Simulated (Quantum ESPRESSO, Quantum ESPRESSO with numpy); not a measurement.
# Al2O3: Seebeck coefficient, 900 K against p-type doping, fitted and tested on a withheld row

System: Al2O3, 2 Al and 3 O in the cell, space group R3m. Cell as run: a = 6.036, b = 6.036, c = 6.036 Å, angles 29.0, 29.0, 29.0°, 5 atoms. From the study “Al2O3: band edges, effective masses and transport”.

Method: DFT PBEsol, scalar-relativistic, plane waves, GBRV ultrasoft pseudopotentials (Quantum ESPRESSO 7.5). Settings shared by all rows: cutoff 45 Ry. Semilocal functionals usually give gaps that are too small, and light masses that are too light along with them.

Mean of the diagonal.

The table, with one value held back:

```csv
p-type doping (cm⁻³),"Seebeck coefficient, 900 K (μV/K)"
1.000e17,869.8
1.000e18,671.5
3.000e18,577.0
1.000e19,?
3.000e19,380.8
1.000e20,282.4
3.000e20,201.6
1.000e21,135.2
```

Fit the rows given and predict the Seebeck coefficient, 900 K at p-type doping = 1.000e19 cm⁻³.

**Law.** For a non-degenerate semiconductor the Seebeck coefficient moves by (k/e) ln 10 = 198 μV/K for each decade of carriers, a straight line in log10 n. Only rows with |S| over 200 μV/K (a picked bound, near the onset of degeneracy) and past any maximum of |S| are used. In symbols, S = c0 + c1 log10 n, with Seebeck coefficient, 900 K in μV/K.

**Fit.** Least squares on 6 rows: the means are 18.9052 for log10 n and 497.183 for the value; the sums about the means are Sxx = 8.62863 and Sxy = -1668.17. So c1 = Sxy/Sxx = -193.33 and c0 = 497.183 − c1 × 18.9052 = 4152.11.

```csv
p-type doping (cm⁻³),log10 n,computed,fit,computed − fit
1.000e17,17,869.8,865.50,4.30
1.000e18,18,671.5,672.17,-0.67
3.000e18,18.477,577.0,579.95,-2.95
3.000e19,19.477,380.8,386.62,-5.82
1.000e20,20,282.4,285.51,-3.11
3.000e20,20.477,201.6,193.29,8.31
```

The slope is -193 μV/K a decade, 97 % of the non-degenerate 198.

**Prediction.** At p-type doping = 1.000e19 cm⁻³, log10 n = 19, so the law predicts 478.84 μV/K. The computed value is 473.8 μV/K, 5.04 below the prediction (1.1 % of it). The row lies between fitted rows, so this is an interpolation. The miss is about equal to the rms residual of the fit, 4.83.

Measured cost of this study's runs, whether or not they are used above (Quantum ESPRESSO's pw.x, PBEsol, Al2O3, 5 atoms, cutoff 45 Ry), all on 4 MPI ranks of Arm Neoverse V1, shared host:

| run | k-mesh | dense mesh | runs | wall time |
| --- | --- | --- | --- | --- |
| SCF | 9×9×9 | – | 2 | 36 to 42 s each |
| cell relaxation | 9×9×9 | – | 1 | 4.3 min |
| states at fixed density | 12×12×12 | 12×12×12 | 1 | 48 s |
| bands at fixed density | – | – | 4 | 5.6 to 38 s each |

Each time is that of one step. Some steps read the files of earlier runs, which need not all be listed here.

[Launcher and loader lines and one remark on files are left out of these logs.]

[Logs are printed without paths, hosts, clocks, repeated set-up lines and the standing remarks that a program may print on its own settings, such as how far it seeks lower states.]

[Hosts, paths, dates, database ids (printed as entryN), source tags and the programs' standing remarks are cut or masked in the printed files.]
